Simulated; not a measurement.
# One crystal, many levels of theory: CdBr2 (layers cut from the bulk crystal)

Aim: the gap of CdBr2 (layers cut from the bulk crystal) at several levels of theory on one structure, with the time that each takes.

Main program and level: unnamed code; density functionals, hybrids and G0W0, plane waves, PAW.

## Step 1: Set-up

The cell holds 3 atoms: 2 Br and 1 Cd. Its edges and angles: a = 3.915 Å, b = 3.915 Å, c = 29.500 Å, α = 90.0°, β = 90.0°, γ = 120.0°. It derives from CdBr2. Vacuum lies along c.

The structure was relaxed with PBEsol-D3(BJ). The runs that relaxed it are not among those shown. The default PAW set here is soft_2. Its files were made with PBE. The Coulomb interaction is cut off across the vacuum.

## Step 2: PBEsol on the 6×6×1 mesh

Levels along a band path and on the mesh show where this functional puts the band edges.

This step: DFT, PBEsol, plane waves, PAW.

input.yaml reads:

```yaml
crystal:
  lattice:
    - [3.9154684007, 0.0, 0.0]
    - [-1.9577342004, 3.3908951027, 0.0]
    - [0.0, 0.0, 29.5]
  atoms:
    - { symbol: Br, position: [0.0, 0.0, 0.446605206] }
    - { symbol: Cd, position: [0.3333333333, 0.6666666667, 0.5] }
    - { symbol: Br, position: [0.6666666667, 0.3333333333, 0.553394794] }
  periodic: [true, true, false]
kpoints:
  mp_grid: { grid: [6, 6, 1] }
  band_path:
    path:
      - [0, 0, 0]
      - [0.5, 0, 0]
      - [0.3333333333333, 0.3333333333333, 0]
      - [0, 0, 0]
    npoints: 10
hamiltonian:
  xc: pbesol
scf:
  occupations: { method: fermi_dirac, width: 0.02 }
  n_extra_bands: 5
output:
  eigenvalues: true
  forces: true
  stress: true
  write_density: true
  write_potential: true
  elf: true
  volumetric_format: npy
```

On the command line:

```console
$ dft run input.yaml --threads 4 --pin off --max-ram 17510MiB --backend cpu --events-out ev --progress --plain --runs-dir out
```

Numbers of over 12 decimals in the logs are rounded to 6 here.

Output:

```text
scf.n_extra_bands = 5 over 17 filled bands (N_el = 34.0): the run solves 22 bands
Engine: dft, aarch64-unknown-linux-gnu
Pseudopotentials: kind: paw
Pseudopotential: Br, paw, valence charge 7, recommended cutoff 420 eV (normal), Br.paw
Pseudopotential: Cd, paw, valence charge 20, recommended cutoff 420 eV (normal), Cd.paw
Functional definition: PBEsol
  exchange = pbesol_x
  correlation = pbesol_c
Crystal: 3 atoms, lattice volume = 391.670 Å³
Basis set: ecut = 420 eV, 7755 PW (Γ), exchange–correlation on 54×54×400 points (8 copies of the dense FFT grid, shifted against one another)
Bands: 22, of which v1, the nominal top of the filled ones, is band 17 counted from 1 (16 counted from 0)
Symmetry: 12 space group operations
Space group: P-3m1 (ITA 164), of the structure as read, at distance tolerance 7.3e-5 Å
k-points: 7 of 36
Non-local potential: Br, projectors of the file, l = 0: 2, l = 1: 2, l = 2: 2
Non-local potential: Cd, projectors of the file, l = 0: 3, l = 1: 2, l = 2: 2, l = 3: 1
PAW form: soft (Blöchl's): semilocal exchange-correlation on the pseudo side does not see the compensation charge
PAW frozen core: Br, regenerated for the run's functional, and the local potential with it (the file was generated under x = pbe(κ = 0.804, μ = 0.219515), c = pbe(β = 0.066725))
PAW frozen core: Cd, regenerated for the run's functional, and the local potential with it (the file was generated under x = pbe(κ = 0.804, μ = 0.219515), c = pbe(β = 0.066725))
PAW one-centre angular grid: Br, 110 points (default); XC on 64 Gauss nodes
PAW one-centre angular grid: Cd, 590 points (default); XC on 64 Gauss nodes
Initial density: superposition of atomic densities (neutral atoms: chi_scale 0, normalization atom), corrected by the library's trained network
Initial wavefunctions: pseudopotential atomic-orbital guess
Functional: x = pbesol(κ = 0.804, μ = 0.123457), c = pbesol(β = 0.046)
SCF iter   1: F=—  HF=-13659.561285 eV  |F-HF|=—  |Δ(HF+E_count)|=         —  Δρ=1.63e-3  dr2=1.28e-2  ethr=1.77e-3  ⟨swp⟩=18.9  Hψ=1431  notcnv=0
preconditioner: auto → none  [insulator: Δε(μ)=3.325 eV  Ē_g=12.252 eV  σ=0.020 eV  W_gap=1.00  n_scr=16 (ndim 8)  ℏωp=9.6 eV  f_vac=0.768  D(μ)=0.00/eV (n_scr^D=0)  ε∞_Penn≈1.6]
SCF iter   2: F=—  HF=-13659.559873 eV  |F-HF|=—  |Δ(HF+E_count)|=   1.41e-3  Δρ=5.21e-4  dr2=1.22e-3  ethr=3.76e-5  ⟨swp⟩=3.6  Hψ=455  notcnv=0  defer=7
SCF iter   3: F=—  HF=-13659.559858 eV  |F-HF|=—  |Δ(HF+E_count)|=   1.54e-5  Δρ=2.53e-4  dr2=3.98e-4  ethr=3.60e-6  ⟨swp⟩=3.1  Hψ=306  notcnv=0  defer=7
SCF iter   4: F=—  HF=-13659.559855 eV  |F-HF|=—  |Δ(HF+E_count)|=   2.96e-6  Δρ=1.05e-4  dr2=2.11e-5  ethr=1.17e-6  ⟨swp⟩=2.7  Hψ=221  notcnv=0  defer=7
SCF iter   5: F=—  HF=-13659.559852 eV  |F-HF|=—  |Δ(HF+E_count)|=   2.50e-6  Δρ=1.74e-5  dr2=8.41e-7  ethr=6.19e-8  ⟨swp⟩=3.4  Hψ=346  notcnv=0  defer=7
SCF iter   6: F=—  HF=-13659.559853 eV  |F-HF|=—  |Δ(HF+E_count)|=   8.26e-7  Δρ=7.13e-6  dr2=1.69e-7  ethr=2.94e-10  ⟨swp⟩=25.0  Hψ=1765  notcnv=0
SCF iter   7: F=-13659.559853 eV  HF=-13659.559853 eV  |F-HF|=1.11e-9  |Δ(HF+E_count)|=   6.00e-8  Δρ=1.17e-6  dr2=2.72e-9  ethr=2.94e-10  ⟨swp⟩=12.3  Hψ=1268  notcnv=0
SCF 1 converged in 7 iterations: F = -13659.559853 eV  dr2 = 2.72e-9
[...]
NSCF: frozen V_eff on 31 k-points
SCF converged after 7 iterations
Free energy (F): -13659.559853 eV
Harris-Foulkes:  -13659.559853 eV  (|F-HF|=1.11e-9)
Internal energy: -13659.559853 eV  (E = F + TS)
E sigma→0 (E₀):  -13659.559853 eV
Fermi energy:    -5.412004 eV
--- Per-component energies (eV) ---
  E_band       = -952.506259
  E_kinetic    = 771.420435
  E_local      = -52037.696468  (includes V_loc(G=0)·N_el)
  E_nonlocal   = 179.443142
  E_hartree    = 25563.599251
  E_xc         = -697.502283
  E_vxc        = -427.391481  (∫ρ·V_xc dr)
  E_paw        = -8421.250159  (= ΣΔE_a)
  E_vpaw       = -565.477685  (= ΣTr[D̂ρ^β])
  E_aug_tail   = 0.000012  (compensation charges beyond the density's cutoff)
  E_ewald      = 20981.899717
  E_core_change = 0.526500  (= ΣΔE_core)
  E_smearing   = -0.000000  (= −TS)
  E_closure    = 0.000000  (closes the sum)
  Σ components = -13659.559853   (vs F -13659.559853, Δ=0.00e0)
--- Forces (eV/Å), atoms counted from 1 ---
  atom   1  Br    -0.00000000    -0.00000000    -0.03374790
  atom   2  Cd     0.00000000     0.00000000     0.00000000
  atom   3  Br     0.00000000     0.00000000     0.03374790
  max |Σ_I F_I| component: 1.85e-17 eV/Å
--- 2D stress c σ (N/m, compression-positive) ---
        0.598286       0.000000       0.000000
        0.000000       0.598286       0.000000
        0.000000       0.000000       0.000000
  P = ½ c Tr σ = 0.5983 N/m
--- Band table (eV; the first three rows and the last of 7) ---
  k-point 0: bands = [... 13 lower, -7.5651, -7.5651, -7.0970, -7.0970, -3.7458, -1.8499 (-1.8498°), -0.2707 (-0.2802°), -0.1610, ... 1 higher]
  k-point 1: bands = [... 13 lower, -7.9354, -7.8266, -7.7588, -7.1449, -3.0352, -0.9827 (-0.9827°), -0.1691 (-0.1704°), 0.0268, ... 1 higher]
  k-point 2: bands = [... 13 lower, -8.5887, -8.3105, -7.5967, -7.2322, -2.9673, -1.0534, 0.6095 (0.6093°), 0.9201, ... 1 higher]
  k-point 6: bands = [... 13 lower, -9.4581, -9.1787, -7.6421, -7.6421, -2.6607, 0.2222, 0.2222, 2.1261, ... 1 higher]
  ° read free of the cell's end (the report's vacuum.weakly_bound_levels)
```

The job ended after 2.7 s (4 threads of Arm Neoverse V2, shared host; peak memory 0.6 GiB).

The column dr2 measures how far the density is from self-consistency, as an energy; F and HF (Harris–Foulkes) agree once it is small.

This step gave:

```yaml
filled_bands: 17
gap: 3.351 eV
valence_top_at: Γ
conduction_bottom_at: Γ
least_direct_gap: 3.351 eV
cell_height: 29.5 Å
thickness_between_outer_atoms: 3.150 Å
ionisation_potential_top_face: 7.097 eV
electron_affinity_top_face: 3.746 eV
```

Over mesh and path the gap is 3.351 eV, direct, at k = Γ.

## Step 3: PBEsol+SOC on the 6×6×1 mesh

This run has two-component orbitals with spin-orbit coupling.

This step: DFT, PBEsol with spin-orbit coupling, plane waves, PAW.

input.yaml, the sections that differ from step 2:

```yaml
kpoints:
  mp_grid: { grid: [6, 6, 1] }
  band_path:
    path: [[0.0, 0.0, 0.0], [0.5, 0.0, 0.0], [0.3333333333, 0.3333333333, 0.0]]
    npoints: 1
scf:
  occupations: { method: fixed }
  n_extra_bands: 10
magnetization:
  noncollinear: true
  spin_orbit: true
output:
  eigenvalues: true
  forces: true
  stress: true
# crystal, hamiltonian: as in step 2
```

Output:

```text
[...]
non-collinear run that drives no moment, with spin-orbit: no starting moment large enough to seed its density (crystal.atoms[].spin), no starting occupations that ask for one, no magnetisation constraint and no magnetic field, so the semilocal B_xc is pinned to zero
Crystal: 3 atoms, lattice volume = 391.670 Å³
Basis set: ecut = 420 eV, 7755 PW (Γ), exchange–correlation on 54×54×400 points (8 copies of the dense FFT grid, shifted against one another)
Bands: 44, of which v1, the nominal top of the filled ones, is band 34 counted from 1 (33 counted from 0)
Symmetry: 12 space group operations + 12 with time reversal
[...]
k-points: 7 of 36
Projection manifold: j_resolved (fully-relativistic pseudo-atomic orbitals)
[...]
atom   1  Br    -0.00000000    -0.00000000    -0.03439585
  atom   2  Cd     0.00000000     0.00000000     0.00000000
  atom   3  Br     0.00000000     0.00000000     0.03439585
  max |Σ_I F_I| component: 1.85e-17 eV/Å
--- 2D stress c σ (N/m, compression-positive) ---
        0.597294       0.000000       0.000000
        0.000000       0.597294       0.000000
        0.000000       0.000000       0.000000
  P = ½ c Tr σ = 0.5973 N/m
--- Band table (eV; the first three rows and the last of 7) ---
  k-point 0: bands = [... 30 lower, -7.2607, -7.2607, -6.9318, -6.9318, -3.7377, -3.7377, -1.8567 (-1.8567°), -1.8567 (-1.8567°), ... 6 higher]
  k-point 1: bands = [... 30 lower, -7.6520, -7.6520, -7.1126, -7.1126, -3.0282, -3.0282, -0.9941 (-0.9941°), -0.9941 (-0.9941°), ... 6 higher]
  k-point 2: bands = [... 30 lower, -7.6353, -7.6353, -7.1784, -7.1784, -2.9615, -2.9615, -1.0583, -1.0583, ... 6 higher]
  k-point 6: bands = [... 30 lower, -7.6760, -7.6760, -7.5819, -7.5819, -2.6567, -2.6567, 0.1686, 0.1686, ... 6 higher]
  ° read free of the cell's end (the report's vacuum.weakly_bound_levels)
[key lines of the parts left out:]
SCF converged after 8 iterations
Magnetization: |M| = 0.0000 μB,  M = (+0.0000, +0.0000, +0.0000) μB
Free energy (F): -13662.905344 eV
Fermi energy:    -6.931803 eV
```

Run time: 8.9 s. Hardware: 4 threads; peak memory 1.3 GiB; 34 s of CPU time.

Numbers from this step:

```yaml
gap: 3.194 eV
valence_top_at: Γ
conduction_bottom_at: Γ
least_direct_gap: 3.194 eV
cell_height: 29.5 Å
thickness_between_outer_atoms: 3.150 Å
ionisation_potential_top_face: 6.932 eV
electron_affinity_top_face: 3.738 eV
```

Over mesh and listed points the gap is 3.194 eV, direct, at k = Γ. PBEsol+SOC against PBEsol: 3.194 − 3.351 = −0.157 eV, with the same mesh, set of files (read in its fully relativistic form for the spin-orbit run) and cutoff, and both edges at the same k points. The spin-orbit run sees mesh and listed points alone, so its gap is an upper bound: the coupling can move an edge off these points, and the change over the zone, its sign included where it is small, is not known.

## Step 4: HSE06 on the 3×3×1 mesh

HSE06 mixes in a quarter of exact exchange at short range.

This step: DFT, HSE06, plane waves, PAW.

input.yaml: that of step 3 with these lines changed.

```diff
@@ -11,3 +11,3 @@
 kpoints:
-  mp_grid: { grid: [6, 6, 1] }
+  mp_grid: { grid: [3, 3, 1] }
   band_path:
@@ -16,12 +16,7 @@
 hamiltonian:
-  xc: pbesol
+  xc: hse06
 scf:
   occupations: { method: fixed }
-  n_extra_bands: 10
-magnetization:
-  noncollinear: true
-  spin_orbit: true
+  n_extra_bands: 5
 output:
   eigenvalues: true
-  forces: true
-  stress: true
```

Output:

```text
[...]
exact exchange: scf.exx.singularity resolves to wigner_seitz, which cuts the screened interaction at the faces of the exchange supercell's Wigner-Seitz cell, so that each pair interacts once, at the shortest of its separations (the periodic images that this leaves out come, for a point-like exchange hole, to about 0.001 eV on a filled level). The cut falls within the interaction's reach, and what an exchange supercel [...]
[...]
Internal energy: -13830.990329 eV  (E = F + TS)
E sigma→0 (E₀):  -13830.990329 eV
Fermi energy:    -7.903954 eV
[...]
--- Band table (eV) ---
  k-point 0: bands = [... 13 lower, -8.3616, -8.3616, -7.9040, -7.9040, -3.2305, -1.3197, -0.2092, -0.1006, ... 1 higher]
  k-point 1: bands = [... 13 lower, -9.4465, -9.1585, -8.4187, -8.0371, -2.4010, -0.5666, 0.8782, 1.0907, ... 1 higher]
  k-point 2: bands = [... 13 lower, -10.3813, -10.0506, -8.4666, -8.4666, -2.0843, 0.7613, 0.7613, 2.6628, ... 1 higher]
  the weakly bound empty levels are not read free of the cell's end (exact_exchange)
[key lines of the parts left out:]
Free energy (F): -13830.990329 eV
```

It took 27 s on 4 threads; peak memory 0.99 GiB; 93 s of CPU time.

This step gave:

```yaml
gap: 4.673 eV
valence_top_at: Γ
conduction_bottom_at: Γ
least_direct_gap: 4.673 eV
ionisation_potential_top_face: 7.904 eV
electron_affinity_top_face: 3.230 eV
exact_exchange_fraction: 0.25
```

Over mesh and listed points the gap is 4.673 eV, direct, at k = Γ. HSE06 against PBEsol: 4.673 − 3.351 = +1.322 eV. The runs also differ in mesh (6×6×1 and 3×3×1), so how much of this comes from the functional alone is not known.

## Step 5: G0W0@PBEsol, 6×6×1 mesh, 466 empty bands, screening to 65 eV

G0W0 replaces the xc potential by a self-energy built once from the orbitals of the start. Levels are corrected in the window of bands that the input names, at points of the mesh.

This step: G0W0 on PBEsol, plane waves, PAW.

input.yaml reads:

```yaml
crystal:
  lattice:
    - [3.9154684007, 0.0, 0.0]
    - [-1.9577342004, 3.3908951027, 0.0]
    - [0.0, 0.0, 29.5]
  atoms:
    - { symbol: Br, position: [0.0, 0.0, 0.446605206] }
    - { symbol: Cd, position: [0.3333333333, 0.6666666667, 0.5] }
    - { symbol: Br, position: [0.6666666667, 0.3333333333, 0.553394794] }
  periodic: [true, true, false]
kpoints:
  mp_grid: { grid: [6, 6, 1] }
hamiltonian:
  xc: pbesol
scf:
  occupations: { method: fixed }
  convergence: { dr2_threshold: 1.0e-10 }
gw:
  n_empty_bands: 466
  ecut_chi: 65.0
  qp_bands: [v2, c2]
  qp_kpoints: band_edges
  screening: { model: contour_deformation }
```

Output:

```text
[...]
Crystal: 3 atoms, lattice volume = 391.670 Å³
Basis set: ecut = 420 eV, 7755 PW (Γ)
Bands: 21, of which v1, the nominal top of the filled ones, is band 17 counted from 1 (16 counted from 0)
[... 1 set-up line as in the run before ...]
[...]
k-points: 7 of 36
[...]
1    19     -0.9825    -5.9586    -3.2475   -10.2414  0.8315     0.0683     0.0527  root
[...]
6    16     -7.6421   -20.6727     2.4710   -16.9931  0.7772    -8.8803    -8.8507  root
     6    17     -7.6421   -20.6727     2.4710   -16.9931  0.7772    -8.8803    -8.8507  root
     6    18     -2.6606   -10.4064    -3.3765   -15.1525  0.8104    -1.2653    -1.2911  root
     6    19      0.2223    -6.7471    -3.5403   -11.4669  0.8121     1.4276     1.4018  root
[key lines of the parts left out:]
SCF converged after 8 iterations
Free energy (F): -13659.559979 eV
Fermi energy:    -7.096912 eV
```

Wall time 2.4 min (4 threads); peak memory 3 GiB.

This step gave:

| Item | Value |
| --- | --- |
| bands summed | 483 |
| plane waves in the screening matrix | 501 |
| G0W0 gap over the corrected points | 5.578 eV |
| k of the valence top | 0, 0, 0 |
| k of the conduction bottom | 0, 0, 0 |
| starting gap on the mesh | 3.351 eV |
| Z at the valence top | 0.7839 |
| Z at the conduction bottom | 0.8290 |
| least direct G0W0 gap over the corrected points | 5.578 eV |

Over all 7 irreducible mesh points the G0W0 gap is 5.578 eV, direct, at k = Γ. The PBEsol gap of this run on the mesh is 3.351 eV. The two states that bound the G0W0 gap lie that far apart at the start, so the correction of the gap is 5.578 − 3.351 = +2.227 eV.

## Step 6: All levels together

Each gap is the least one over the points named; times are wall times on shared hosts, not benchmarks. A G0W0 time includes the run's own self-consistent start. Runs with listed points see these and the mesh alone, so an edge that moves elsewhere is missed. Rows marked * are further runs, not shown as steps, whose inputs differ from the G0W0 step on the same start in the columns given; solver thresholds can differ too.

```
       level   mesh       files, cutoff  bands summed, screening                         points  gap (eV)  valence top  conduction bottom  least direct gap (eV)     time
      PBEsol  6×6×1  soft_2 PAW, 420 eV                        -                  mesh and path     3.351            Γ                  Γ                  3.351    2.7 s
  PBEsol+SOC  6×6×1  soft_2 PAW, 420 eV                        -         mesh and listed points     3.194            Γ                  Γ                  3.194    8.9 s
       HSE06  3×3×1  soft_2 PAW, 420 eV                        -         mesh and listed points     4.673            Γ                  Γ                  4.673     27 s
G0W0@PBEsol*  6×6×1  soft_2 PAW, 420 eV               209, 36 eV  all 7 irreducible mesh points     5.606            Γ                  Γ                  5.606     31 s
 G0W0@PBEsol  6×6×1  soft_2 PAW, 420 eV               483, 65 eV  all 7 irreducible mesh points     5.578            Γ                  Γ                  5.578  2.4 min
```

## Step 7: Summary of results

- PBEsol, over mesh and path: 3.351 eV
- PBEsol+SOC, over mesh and listed points: 3.194 eV
- HSE06, over mesh and listed points: 4.673 eV
- G0W0@PBEsol (483 bands, 6×6×1), over all 7 irreducible mesh points: 5.578 eV
- known limits: finite bands, screening cutoff and k mesh; no spin-orbit coupling in G0W0; d shells not analysed; screening cutoff under 40 eV in some runs

What this shows: The rows run from 3.194 eV (PBEsol+SOC) to 5.606 eV (G0W0@PBEsol (209 bands, 6×6×1)). They differ in mesh, bands and screening cutoff of G0W0 and the points over which the gap was sought as well as in level, so only pairs that share these are like for like. PBEsol+SOC against PBEsol: 3.194 − 3.351 = −0.157 eV, with the same mesh, set of files (read in its fully relativistic form for the spin-orbit run) and cutoff, and both edges at the same k points. The spin-orbit run sees mesh and listed points alone, so its gap is an upper bound: the coupling can move an edge off these points, and the change over the zone, its sign included where it is small, is not known. G0W0@PBEsol (483 bands, 6×6×1) moves the gap of its own start on the mesh by 5.578 − 3.351 = +2.227 eV, between the same two levels. Both edges that PBEsol shows over mesh and path lie at k points where levels were corrected. Levels at other points were not corrected, so a lower G0W0 gap elsewhere in the zone is not ruled out. What spin-orbit coupling does to the G0W0 levels was not computed, so no sum with the G0W0 gap is formed. For G0W0@PBEsol: from 209 bands and 36 eV to 483 bands and 65 eV the gap moves by 5.578 − 5.606 = −0.028 eV; bands and screening cutoff rise together, so their parts are not told apart. Two runs can't test a law of convergence, so the limit is not known. The G0W0 runs are scalar-relativistic. One-shot GW is known to converge slowly in bands for compounds with shallow d shells. The cell holds Cd; the filling of the d shell and its place against the gap were not analysed here. No pair of G0W0 runs that differ in the mesh alone is shown (6×6×1 is a supercell whose nearest images lie 23 Å apart), so the error from the mesh is not known here. G0W0 is shown with one set of atomic data (soft_2 PAW), so the error from the files is not known here. A screening cutoff under 40 eV is crude: G0W0@PBEsol with 209 bands at 36 eV.

[Paths, hosts, dates, memory and timing lines, banners, echoed tables and standing remarks are left out of the program output.]

[Logs are printed without paths, hosts, clocks, repeated set-up lines and the standing remarks that a program may print on its own settings, such as how far it seeks lower states.]

[Runs of the session that timed out or met a known fault of the program may be left out.]

[Cells called generated may have been cut or substituted from an entry of the Crystallography Open Database or the Materials Project.]

[Hosts, paths, dates, database ids (printed as entryN), source tags and the programs' standing remarks are cut or masked in the printed files.]
